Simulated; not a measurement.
# In2Te5 (layers cut from the bulk crystal): band gap by G0W0 on PBEsol

How far does one-shot GW move the PBEsol gap of In2Te5 (layers cut from the bulk crystal)?

Method: PBEsol, then G0W0 on it, plane waves, PAW.

### Step 1. The structure

The cell holds 7 atoms: 5 Te and 2 In. Its edges and angles: a = 4.348 Å, b = 8.770 Å, c = 35.400 Å, α = 90.0°, β = 90.0°, γ = 75.7°. It derives from In2Te5. Vacuum lies along c.

The start is a generated structure, not a measured one. At the settings of the band run the largest force is still 0.07 eV/Å. Spin-orbit coupling is left out unless a step names it. The Coulomb interaction is cut off across the vacuum.

### Step 2. Relaxing the structure

A relaxation at this level of theory: leftover forces would pass straight into the levels.

This step: DFT, PBEsol-D3(BJ), plane waves, PAW; PAW set soft_1.

Contents of input.yaml:

```yaml
crystal:
  lattice:
    - [4.3480003671, 0.0, 0.0]
    - [2.1709282202, 8.4971283626, 0.0]
    - [0.0, 0.0, 35.4]
  atoms:
    - { symbol: Te, position: [0.767573, 0.46512995, 0.4421152847] }
    - { symbol: Te, position: [0.02111837, 0.9752725, 0.4513786874] }
    - { symbol: In, position: [0.62442464, 0.76990815, 0.4684718642] }
    - { symbol: Te, position: [0.33039983, 0.38856743, 0.4996978549] }
    - { symbol: In, position: [0.00809204, 0.00641588, 0.5328234258] }
    - { symbol: Te, position: [0.60993045, 0.80107803, 0.5498276967] }
    - { symbol: Te, position: [0.84299499, 0.31261325, 0.5578847153] }
  periodic: [true, true, false]
kpoints:
  mp_grid: { grid: [6, 2, 1] }
hamiltonian:
  xc: pbesol
  dispersion: d3bj
  pseudopotentials: { kind: paw, paw: { folder: soft_1 }, xc_functional: pbe }
scf:
  occupations: { method: fermi_dirac, width: 0.02 }
relax:
  f_tol: 0.01
  max_steps: 100
  cell: {}
```

Command:

```console
$ dft run input.yaml --threads 8 --pin off --max-ram 17510MiB --backend cpu --events-out ev --progress --plain --runs-dir out
```

Numbers of over 12 decimals in the logs are rounded to 6 here.

The program printed:

```text
Engine: dft, aarch64-unknown-linux-gnu
Pseudopotentials: kind: paw
Pseudopotential: Te, paw, valence charge 16, recommended cutoff 420 eV (normal), soft_1/Te.paw
Pseudopotential: In, paw, valence charge 13, recommended cutoff 420 eV (normal), soft_1/In.paw
Functional definition: PBEsol
  exchange = pbesol_x
  correlation = pbesol_c
Crystal: 7 atoms, lattice volume = 1307.871 Å³
Basis set: ecut = 420 eV, 25533 PW (Γ), exchange–correlation on 60×120×480 points (8 copies of the dense FFT grid, shifted against one another)
Bands: 64, of which v1, the nominal top of the filled ones, is band 53 counted from 1 (52 counted from 0)
Symmetry: 1 space group operations
Space group: P1 (ITA 1), of the structure as read, at distance tolerance 1.1e-4 Å
k-points: 8 of 12 (time reversal used)
Non-local potential: Te, projectors of the file, l = 0: 2, l = 1: 2, l = 2: 2, l = 3: 1
Non-local potential: In, projectors of the file, l = 0: 2, l = 1: 2, l = 2: 2, l = 3: 1
PAW form: soft (Blöchl's): semilocal exchange-correlation on the pseudo side does not see the compensation charge
PAW frozen core: Te, regenerated for the run's functional, and the local potential with it (the file was generated under x = pbe(κ = 0.804, μ = 0.219515), c = pbe(β = 0.066725))
PAW frozen core: In, regenerated for the run's functional, and the local potential with it (the file was generated under x = pbe(κ = 0.804, μ = 0.219515), c = pbe(β = 0.066725))
PAW one-centre angular grid: Te, 590 points (default); XC on 64 Gauss nodes
PAW one-centre angular grid: In, 590 points (default); XC on 64 Gauss nodes
Initial density: superposition of atomic densities (neutral atoms: chi_scale 0, normalization atom)
Initial wavefunctions: pseudopotential atomic-orbital guess
Functional: x = pbesol(κ = 0.804, μ = 0.123457), c = pbesol(β = 0.046)
iter 1 solved again at ethr=1.23e-3 eV; its pass at ethr=3.10e-3 eV (dr2=1.31e0 eV) is discarded
SCF iter   1: F=—  HF=-45561.820872 eV  |F-HF|=—  |Δ(HF+E_count)|=         —  Δρ=8.55e-3  dr2=1.29e0  ethr=1.23e-3  ⟨swp⟩=2.1  Hψ=3485  notcnv=0
preconditioner: auto → Resta (q_TF=auto, 1.795 Å⁻¹)  ε∞=1.5  [insulator: Δε(μ)=1.287 eV  Ē_g=11.368 eV  σ=0.020 eV  W_gap=1.00  n_scr=124 (ndim 8)  ℏωp=7.7 eV  f_vac=0.774  D(μ)=0.00/eV (n_scr^D=0)  ε∞_Penn≈1.5  vacuum switching on, ρ_ref=9.4e-3 e/Å³]
SCF iter   2: F=—  HF=-45561.477566 eV  |F-HF|=—  |Δ(HF+E_count)|=   3.43e-1  Δρ=4.26e-3  dr2=1.95e-1  ethr=1.22e-3  ⟨swp⟩=4.1  Hψ=990  notcnv=0
SCF iter   3: F=—  HF=-45561.474654 eV  |F-HF|=—  |Δ(HF+E_count)|=   2.91e-3  Δρ=1.69e-3  dr2=2.37e-1  ethr=1.84e-4  ⟨swp⟩=4.8  Hψ=1216  notcnv=0  defer=53
SCF iter   4: F=—  HF=-45561.512529 eV  |F-HF|=—  |Δ(HF+E_count)|=   3.79e-2  Δρ=1.88e-3  dr2=7.80e-1  ethr=1.84e-4  ⟨swp⟩=4.2  Hψ=640  notcnv=0  defer=53  recentre
SCF iter   5: F=—  HF=-45561.453058 eV  |F-HF|=—  |Δ(HF+E_count)|=   5.95e-2  Δρ=6.05e-4  dr2=2.40e-2  ethr=1.84e-4  ⟨swp⟩=3.5  Hψ=633  notcnv=0  defer=53
SCF iter   6: F=—  HF=-45561.451793 eV  |F-HF|=—  |Δ(HF+E_count)|=   1.27e-3  Δρ=1.95e-4  dr2=6.57e-4  ethr=2.26e-5  ⟨swp⟩=2.2  Hψ=611  notcnv=0  defer=53
SCF iter   7: F=—  HF=-45561.451949 eV  |F-HF|=—  |Δ(HF+E_count)|=   1.56e-4  Δρ=7.66e-5  dr2=9.12e-5  ethr=6.19e-7  ⟨swp⟩=3.6  Hψ=1018  notcnv=0  defer=53
SCF iter   8: F=—  HF=-45561.451911 eV  |F-HF|=—  |Δ(HF+E_count)|=   3.78e-5  Δρ=2.91e-5  dr2=1.75e-5  ethr=8.60e-8  ⟨swp⟩=3.0  Hψ=926  notcnv=0  defer=53
SCF iter   9: F=—  HF=-45561.451912 eV  |F-HF|=—  |Δ(HF+E_count)|=   1.11e-6  Δρ=8.69e-6  dr2=1.91e-6  ethr=1.65e-8  ⟨swp⟩=3.0  Hψ=798  notcnv=0  defer=53
SCF iter  10: F=—  HF=-45561.451913 eV  |F-HF|=—  |Δ(HF+E_count)|=   2.89e-7  Δρ=3.80e-6  dr2=5.55e-7  ethr=1.80e-9  ⟨swp⟩=3.2  Hψ=959  notcnv=0  defer=53
SCF iter  11: F=-45561.451913 eV  HF=-45561.451913 eV  |F-HF|=1.25e-8  |Δ(HF+E_count)|=   3.25e-8  Δρ=1.76e-6  dr2=6.41e-8  ethr=9.43e-11  ⟨swp⟩=4.8  Hψ=2427  notcnv=0
SCF 1 converged in 11 iterations: F = -45561.451913 eV  dr2 = 6.41e-8
  greatest PAW one-centre occupation: 0.999 electrons in one spin orbital (limit 2), on the Te atom at site 3 (counted from 0), in its partial waves of l = 2
relax step   1: F+E_penalty+E_count = -45561.45191259 eV  Δ(F+E_penalty+E_count) = +0.000e0 eV  max|allowed force component| = 3.049e-1 eV/Å  Δτ_max = 0.0000 Å  P = -1.513 N/m  Ω = 1307.871 Å³  fix = [c, alpha, beta]  reactions: c +0.000 N/m; alpha +0.000, beta +0.000 N/m/rad  (11 SCF iters, dr2 threshold 1.00e-7 eV, accepted)
[... from here on, the SCF cycles and remarks between the steps are left out ...]
relax step   2: F+E_penalty+E_count = -45561.52019811 eV  Δ(F+E_penalty+E_count) = -6.829e-2 eV  max|allowed force component| = 4.614e-1 eV/Å  Δτ_max = 0.1044 Å  P = -0.121 N/m  Ω = 1257.147 Å³  energy of the carried Pulay correction = +1.565e-3 eV  fix = [c, alpha, beta]  reactions: c -0.000 N/m; alpha +0.000, beta -0.000 N/m/rad  (8 SCF iters, dr2 threshold 7.00e-7 eV, accepted)
relax step   3: F+E_penalty+E_count = -45561.58790555 eV  Δ(F+E_penalty+E_count) = -6.771e-2 eV  max|allowed force component| = 1.211e-1 eV/Å  Δτ_max = 0.0977 Å  P = -0.302 N/m  Ω = 1233.325 Å³  energy of the carried Pulay correction = +2.337e-3 eV  fix = [c, alpha, beta]  reactions: c +0.000 N/m; alpha +0.000, beta -0.000 N/m/rad  (7 SCF iters, dr2 threshold 7.00e-7 eV, accepted)
relax step   4: F+E_penalty+E_count = -45561.58326528 eV  Δ(F+E_penalty+E_count) = +4.640e-3 eV  max|allowed force component| = 3.699e-1 eV/Å  Δτ_max = 0.1241 Å  P = -0.175 N/m  Ω = 1205.790 Å³  energy of the carried Pulay correction = +3.261e-3 eV  fix = [c, alpha, beta]  (7 SCF iters, dr2 threshold 7.00e-7 eV, rejected (line search))
relax step   5: F+E_penalty+E_count = -45561.60981394 eV  Δ(F+E_penalty+E_count) = -2.191e-2 eV  max|allowed force component| = 5.562e-2 eV/Å  Δτ_max = 0.0602 Å  P = -0.155 N/m  Ω = 1211.313 Å³  energy of the carried Pulay correction = +3.073e-3 eV  fix = [c, alpha, beta]  reactions: c +0.000 N/m; alpha +0.000, beta -0.000 N/m/rad  (13 SCF iters, accepted)
relax step   6: F+E_penalty+E_count = -45561.60834655 eV  Δ(F+E_penalty+E_count) = +1.467e-3 eV  max|allowed force component| = 8.736e-2 eV/Å  Δτ_max = 0.0720 Å  P = +0.019 N/m  Ω = 1199.329 Å³  energy of the carried Pulay correction = +3.482e-3 eV  fix = [c, alpha, beta]  (8 SCF iters, dr2 threshold 1.93e-7 eV, rejected (line search))
relax step   7: F+E_penalty+E_count = -45561.61503875 eV  Δ(F+E_penalty+E_count) = -5.225e-3 eV  max|allowed force component| = 2.241e-2 eV/Å  Δτ_max = 0.0360 Å  P = -0.019 N/m  Ω = 1202.407 Å³  energy of the carried Pulay correction = +3.377e-3 eV  fix = [c, alpha, beta]  reactions: c -0.000 N/m; alpha +0.000, beta +0.000 N/m/rad  (12 SCF iters, accepted)
relax step   8: F+E_penalty+E_count = -45561.61536170 eV  Δ(F+E_penalty+E_count) = -3.229e-4 eV  max|allowed force component| = 3.576e-2 eV/Å  Δτ_max = 0.0147 Å  P = -0.003 N/m  Ω = 1200.648 Å³  energy of the carried Pulay correction = +3.437e-3 eV  fix = [c, alpha, beta]  reactions: c +0.000 N/m; alpha +0.000, beta -0.000 N/m/rad  (7 SCF iters, dr2 threshold 3.14e-8 eV, accepted)
relax step   9: F+E_penalty+E_count = -45561.61548373 eV  Δ(F+E_penalty+E_count) = -1.220e-4 eV  max|allowed force component| = 1.257e-3 eV/Å  Δτ_max = 0.0041 Å  P = +0.003 N/m  Ω = 1200.537 Å³  energy of the carried Pulay correction = +3.441e-3 eV  fix = [c, alpha, beta]  reactions: c +0.000 N/m; alpha -0.000, beta -0.000 N/m/rad  (6 SCF iters, dr2 threshold 7.99e-8 eV, accepted)
relax step  10: F+E_penalty+E_count = -45561.61238512 eV  Δ(F+E_penalty+E_count) = +3.099e-3 eV  max|allowed force component| = 1.390e-3 eV/Å  Δτ_max = 0.0000 Å  P = -0.002 N/m  Ω = 1200.537 Å³  fix = [c, alpha, beta]  reactions: c -0.000 N/m; alpha +0.000, beta -0.000 N/m/rad  stress off target by 5.66e-3 N/m on what of the cell is left free  SCF on the basis re-selected at this cell (its energy is not comparable with the rows above)  (8 SCF iters)
basis re-selected at this cell: Δ(F+E_penalty+E_count) = +3.099e-3 eV, ΔP = -0.005 N/m vs the last step (what re-selecting the basis moved, of the pressure what is left beyond the Pulay correction that the steps carried, after the strain that the cell walked since its last selection, with what the two solves' SCF thresholds leave and, on support functions, any second-order correction that the steps lacked; it is no m [...]
SCF converged after 8 iterations
Free energy (F): -45561.612385 eV
Harris-Foulkes:  -45561.612385 eV  (|F-HF|=2.11e-10)
Internal energy: -45561.612385 eV  (E = F + TS)
E sigma→0 (E₀):  -45561.612385 eV
Fermi energy:    -4.397019 eV
--- Per-component energies (eV) ---
  E_band       = -2798.572336
  E_kinetic    = 1300.544587
  E_local      = -218979.450612  (includes V_loc(G=0)·N_el)
  E_nonlocal   = 997.479177
  E_hartree    = 108551.244058
  E_xc         = -890.586747
  E_vxc        = -687.905162  (∫ρ·V_xc dr)
  E_paw        = -31241.549721  (= ΣΔE_a)
  E_vpaw       = -2531.729097  (= ΣTr[D̂ρ^β])
  E_aug_tail   = 0.000681  (compensation charges beyond the density's cutoff)
  E_ewald      = 94700.046895
  E_disp       = -1.686566  (pairwise vdW)
  E_core_change = 2.345863  (= ΣΔE_core)
  E_smearing   = -0.000000  (= −TS)
  E_closure    = -0.000000  (closes the sum)
  Σ components = -45561.612385   (vs F -45561.612385, Δ=0.00e0)
--- Forces (eV/Å), atoms counted from 1 ---
  atom   1  Te    -0.00046548     0.00039558    -0.00117624
  atom   2  Te     0.00125738    -0.00041624    -0.00138993
  atom   3  In    -0.00123260    -0.00105464    -0.00102064
  atom   4  Te    -0.00002237     0.00097388     0.00020514
  atom   5  In    -0.00046152     0.00116619     0.00132120
  atom   6  Te     0.00013122    -0.00136795     0.00125509
  atom   7  Te     0.00079339     0.00030303     0.00080470
  max |Σ_I F_I| component: 6.85e-7 eV/Å
--- 2D stress c σ (N/m, compression-positive) ---
        0.001542       0.001241       0.000000
        0.001241      -0.005447      -0.000000
        0.000000      -0.000000      -0.000000
  P = ½ c Tr σ = -0.0020 N/m
--- Relaxed structure (9 steps of the walk, 7 accepted, 1 SCFs on fresh bases) ---
  F+E_penalty+E_count = -45561.61238512 eV   max|allowed force component| = 1.390e-3 eV/Å   (the final SCF, on the basis selected at the relaxed cell)
  cell:  # Å, volume = 1200.5369 Å³
    - [4.228488, -0.011640, 0]
    - [2.088509, 8.014487, 0]
    - [0, 0, 35.4]
  atoms:
    - { symbol: Te, position: [0.784025, 0.448865, 0.441560] }
    - { symbol: Te, position: [0.018270, 0.987990, 0.451712] }
    - { symbol: In, position: [0.625359, 0.767520, 0.468420] }
    - { symbol: Te, position: [0.314908, 0.388387, 0.500323] }
    - { symbol: In, position: [0.00467946, 0.00935886, 0.532193] }
    - { symbol: Te, position: [0.611645, 0.788928, 0.548903] }
    - { symbol: Te, position: [0.845646, 0.327936, 0.559089] }
```

Wall time 80 s (8 threads of Arm Neoverse V1, shared host); peak memory 2.7 GiB; 9 min of CPU time.

Relaxation path:

```tsv
step	energy less that of the first step (eV)	largest force component (eV/Å)	volume (Å³)
1	0.0000	0.3049	1307.87
2	-0.0683	0.4614	1257.15
3	-0.1360	0.1211	1233.33
4	-0.1314	0.3699	1205.79
5	-0.1579	0.0556	1211.31
6	-0.1564	0.0874	1199.33
7	-0.1631	0.0224	1202.41
8	-0.1634	0.0358	1200.65
9	-0.1636	0.0013	1200.54
10*	-0.1605	0.0014	1200.54
```

Relaxation steps marked * repeat the geometry before them on a plane-wave basis chosen anew for their cell, so energy and pressure can jump there. Relaxation steps 4, 6 were tried and not accepted.

```tsv
cell as run	before	after	change
a (Å)	4.348	4.229	-2.7 %
b (Å)	8.770	8.282	-5.6 %
γ (°)	75.67	75.55	-0.2 %
```

The atoms that moved most (Å, along periodic axes as changes of fractional coordinates times the final cell, across vacuum about the mean position):

```tsv
atom	dx	dy	dz	length
Te7	0.043	0.123	0.043	0.137
Te1	0.036	-0.131	-0.020	0.137
Te6	-0.018	-0.097	-0.033	0.104
Te2	0.015	0.102	0.012	0.104
Te4	-0.066	-0.001	0.022	0.070
In5	-0.008	0.024	-0.022	0.034
In3	-0.001	-0.019	-0.002	0.019
```

### Step 3. Bands along the symmetry lines

The cheap functional maps the bands first; the places of the edges decide which points the dearer methods must see.

This step: DFT, PBEsol, plane waves, PAW; PAW set soft_1.

The cell differs from the one that the last finished run ended in (c 35.400 → 31.500 Å).

Contents of input.yaml:

```yaml
crystal:
  lattice:
    - [4.228487683, -0.0116396108, 0.0]
    - [2.0885094771, 8.0144874126, 0.0]
    - [0.0, 0.0, 31.5]
  atoms:
    - { symbol: Te, position: [0.7840247173, 0.4488648215, 0.4339600375] }
    - { symbol: Te, position: [0.0182698143, 0.9879904907, 0.4453697112] }
    - { symbol: In, position: [0.6253592229, 0.7675202704, 0.4641463237] }
    - { symbol: Te, position: [0.31490829, 0.3883867409, 0.4999985192] }
    - { symbol: In, position: [0.0046794644, 0.0093588637, 0.535814166] }
    - { symbol: Te, position: [0.6116453762, 0.7889277517, 0.5545930285] }
    - { symbol: Te, position: [0.8456464348, 0.3279362512, 0.5660399625] }
  periodic: [true, true, false]
kpoints:
  mp_grid: { grid: [6, 2, 1] }
  band_path:
    path: [[0, 0, 0], [0.5, 0, 0], [0.5, 0.5, 0], [0, 0.5, 0], [0, 0, 0]]
    npoints: 10
hamiltonian:
  xc: pbesol
  pseudopotentials: { kind: paw, paw: { folder: soft_1 }, xc_functional: pbe }
scf:
  occupations: { method: fermi_dirac, width: 0.02 }
  n_extra_bands: 6
output:
  eigenvalues: true
  forces: true
  stress: true
  write_density: true
  write_potential: true
  elf: true
  volumetric_format: npy
```

The program printed:

```text
[...]
Crystal: 7 atoms, lattice volume = 1068.274 Å³
Basis set: ecut = 420 eV, 20775 PW (Γ), exchange–correlation on 60×120×432 points (8 copies of the dense FFT grid, shifted against one another)
Bands: 59, of which v1, the nominal top of the filled ones, is band 53 counted from 1 (52 counted from 0)
Symmetry: 1 space group operations
[...]
k-points: 8 of 12 (time reversal used)
[...]
SCF iter  11: F=-45559.925829 eV  HF=-45559.925829 eV  |F-HF|=1.88e-8  |Δ(HF+E_count)|=   3.12e-8  Δρ=1.34e-6  dr2=3.93e-8  ethr=9.43e-11  ⟨swp⟩=20.2  Hψ=4909  notcnv=0
SCF 1 converged in 11 iterations: F = -45559.925829 eV  dr2 = 3.93e-8
[...]
NSCF: frozen V_eff on 41 k-points
WARN: The output density's exchange-correlation potential varies sharply where the density is thin. Do not read a vacuum level from v_tot or v_xc, or from such a field of the output density. On a cell that repeats whose density bears no net charge and no dipole along the vacuum's axis use v_es (v_loc + v_h of the components); under efield.dipole_correction with no amplitude use v_es + v_field, which holds any externa [...]
SCF converged after 11 iterations
Free energy (F): -45559.925829 eV
[...]
Internal energy: -45559.925829 eV  (E = F + TS)
E sigma→0 (E₀):  -45559.925829 eV
Fermi energy:    -4.397132 eV
[...]
--- Forces (eV/Å), atoms counted from 1 ---
  atom   1  Te    -0.00034480     0.00336786    -0.06920640
  atom   2  Te     0.00124017     0.00028235    -0.05387384
  atom   3  In    -0.00118387    -0.00645386    -0.02991321
  atom   4  Te    -0.00002164     0.00100074     0.00015625
  atom   5  In    -0.00050770     0.00655864     0.03020463
  atom   6  Te     0.00014743    -0.00201018     0.05373020
  atom   7  Te     0.00066920    -0.00272145     0.06890206
  max |Σ_I F_I| component: 2.41e-5 eV/Å
--- 2D stress c σ (N/m, compression-positive) ---
        0.814520       0.001549       0.000000
        0.001549       0.821396       0.000000
        0.000000       0.000000       0.000000
  P = ½ c Tr σ = 0.8180 N/m
--- Band table (eV; the first three rows and the last of 8) ---
  k-point 0: bands = [... 49 lower, -5.6355, -5.4832, -5.4733, -5.1966, -3.8617, -3.5802, -3.4413, -2.8620, ... 2 higher]
  k-point 1: bands = [... 49 lower, -5.8850, -5.7578, -5.2278, -4.9325, -3.5723, -3.3150, -2.8750, -2.3210, ... 2 higher]
  k-point 2: bands = [... 49 lower, -6.1008, -5.7611, -5.1459, -5.1151, -3.4579, -3.2584, -2.9768, -2.5830, ... 2 higher]
  k-point 7: bands = [... 49 lower, -6.4896, -6.0366, -5.9715, -5.8045, -3.4044, -2.9775, -2.7234, -2.1047, ... 2 higher]
```

Run time: 29 s. Hardware: 8 threads; peak memory 3.7 GiB; 3.6 min of CPU time.

Reading the cycles: dr2 is the Hartree energy of the density residual (eV), the measure of convergence; HF is the Harris–Foulkes estimate of the energy, which meets the free energy F at convergence.

Numbers from this step:

```yaml
filled_bands: 53
gap: 1.071 eV
valence_top_at: Y
conduction_bottom_at: Γ
least_direct_gap: 1.335 eV
cell_height: 31.50 Å
thickness_between_outer_atoms: 4.161 Å
ionisation_potential_top_face: 4.933 eV
electron_affinity_top_face: 3.862 eV
```

The gap is indirect, with the least direct gap 0.26 eV higher.

The electronic bands at the labelled points (eV, zero at the top of the highest nominally filled band):

```tsv
point	band 50	band 51	band 52	band 53	band 54	band 55	band 56	band 57
Γ	-0.70	-0.55	-0.54	-0.26	1.07	1.35	1.49	2.07
halfway	-1.21	-0.89	-0.44	-0.32	1.66	1.91	2.15	2.61
X	-1.55	-1.05	-1.04	-0.87	1.56	1.97	2.22	2.83
halfway	-1.47	-1.15	-1.14	-0.89	1.87	1.91	2.12	2.80
S	-1.56	-1.10	-1.04	-0.87	1.53	1.96	2.21	2.83
halfway	-1.29	-1.17	-0.82	-0.29	1.81	2.18	2.52	2.60
Y	-0.95	-0.83	-0.30	0.00	1.36	1.62	2.06	2.61
halfway	-0.86	-0.83	-0.39	-0.15	1.24	1.50	2.06	2.13
Γ	-0.70	-0.55	-0.54	-0.26	1.07	1.35	1.49	2.07
```

Electrostatic potential energy in the ca plane at fractional y = 0.009, with atoms of Te and In within 0.2 Å of it. With pseudopotentials it is smooth inside the atoms' cores, unlike the true potential.

Ten even steps from '0' (-39 eV) to '9' (0 eV), each cell a mean:
```
99999999999999999983176148730000589999999999
99999999999999999986200278862014799999999999
99999999999999999998766789987667899999999999
99999999999999999999999999999889999999999999
99999999999999999999999999999999999999999999
99999999999999999999999999999999999999999999
99999999999999999999999999999999999999999999
99999999999999999999877899988788999999999999
99999999999999999997411478874235899999999999
99999999999999999984043058840001689999999999
99999999999999999972399237720000489999999999
```
Columns run along c (16.0 Å, from fractional 0.20 to 0.71 of the cell; values clipped at the 3rd and 97th percentile), rows up along a (4.2 Å). Atoms in or near the plane, at fractional coordinates: Te at (0.45, 0.02), In at (0.54, 0.00).

Valence density in the ca plane at fractional y = 0.009, with atoms of Te and In within 0.2 Å of it. It is the smooth field of the valence electrons, not physical close to the nuclei.

Values in units of 1e0 e/Å³, 6 rows by 16 columns, each cell a mean:
```
0.0 0.0 0.0 0.0 0.0 0.0 0.1 3.1 2.7 0.3 3.5 1.8 0.1 0.0 0.0 0.0
0.0 0.0 0.0 0.0 0.0 0.0 0.0 0.3 0.3 0.1 0.3 0.2 0.0 0.0 0.0 0.0
0.0 0.0 0.0 0.0 0.0 0.0 0.0 0.1 0.1 0.0 0.1 0.1 0.0 0.0 0.0 0.0
0.0 0.0 0.0 0.0 0.0 0.0 0.0 0.1 0.1 0.1 0.1 0.1 0.0 0.0 0.0 0.0
0.0 0.0 0.0 0.0 0.0 0.0 0.1 0.7 0.6 0.2 0.7 0.4 0.0 0.0 0.0 0.0
0.0 0.0 0.0 0.0 0.0 0.0 0.2 5.4 4.8 0.4 5.2 2.7 0.1 0.0 0.0 0.0
```
Columns run along c (16.0 Å, from fractional 0.20 to 0.71 of the cell), rows up along a (4.2 Å). Atoms in or near the plane, at fractional coordinates: Te at (0.45, 0.02), In at (0.54, 0.00).

(Part 1 of 2 ends here.)

[Paths, hosts, dates, memory and timing lines, banners, echoed tables and standing remarks are left out of the program output.]

[Logs are printed without paths, hosts, clocks, repeated set-up lines and the standing remarks that a program may print on its own settings, such as how far it seeks lower states.]

[Runs of the session that timed out or met a known fault of the program may be left out.]

[Cells called generated may have been cut or substituted from an entry of the Crystallography Open Database or the Materials Project.]

[Hosts, paths, dates, database ids (printed as entryN), source tags and the programs' standing remarks are cut or masked in the printed files.]
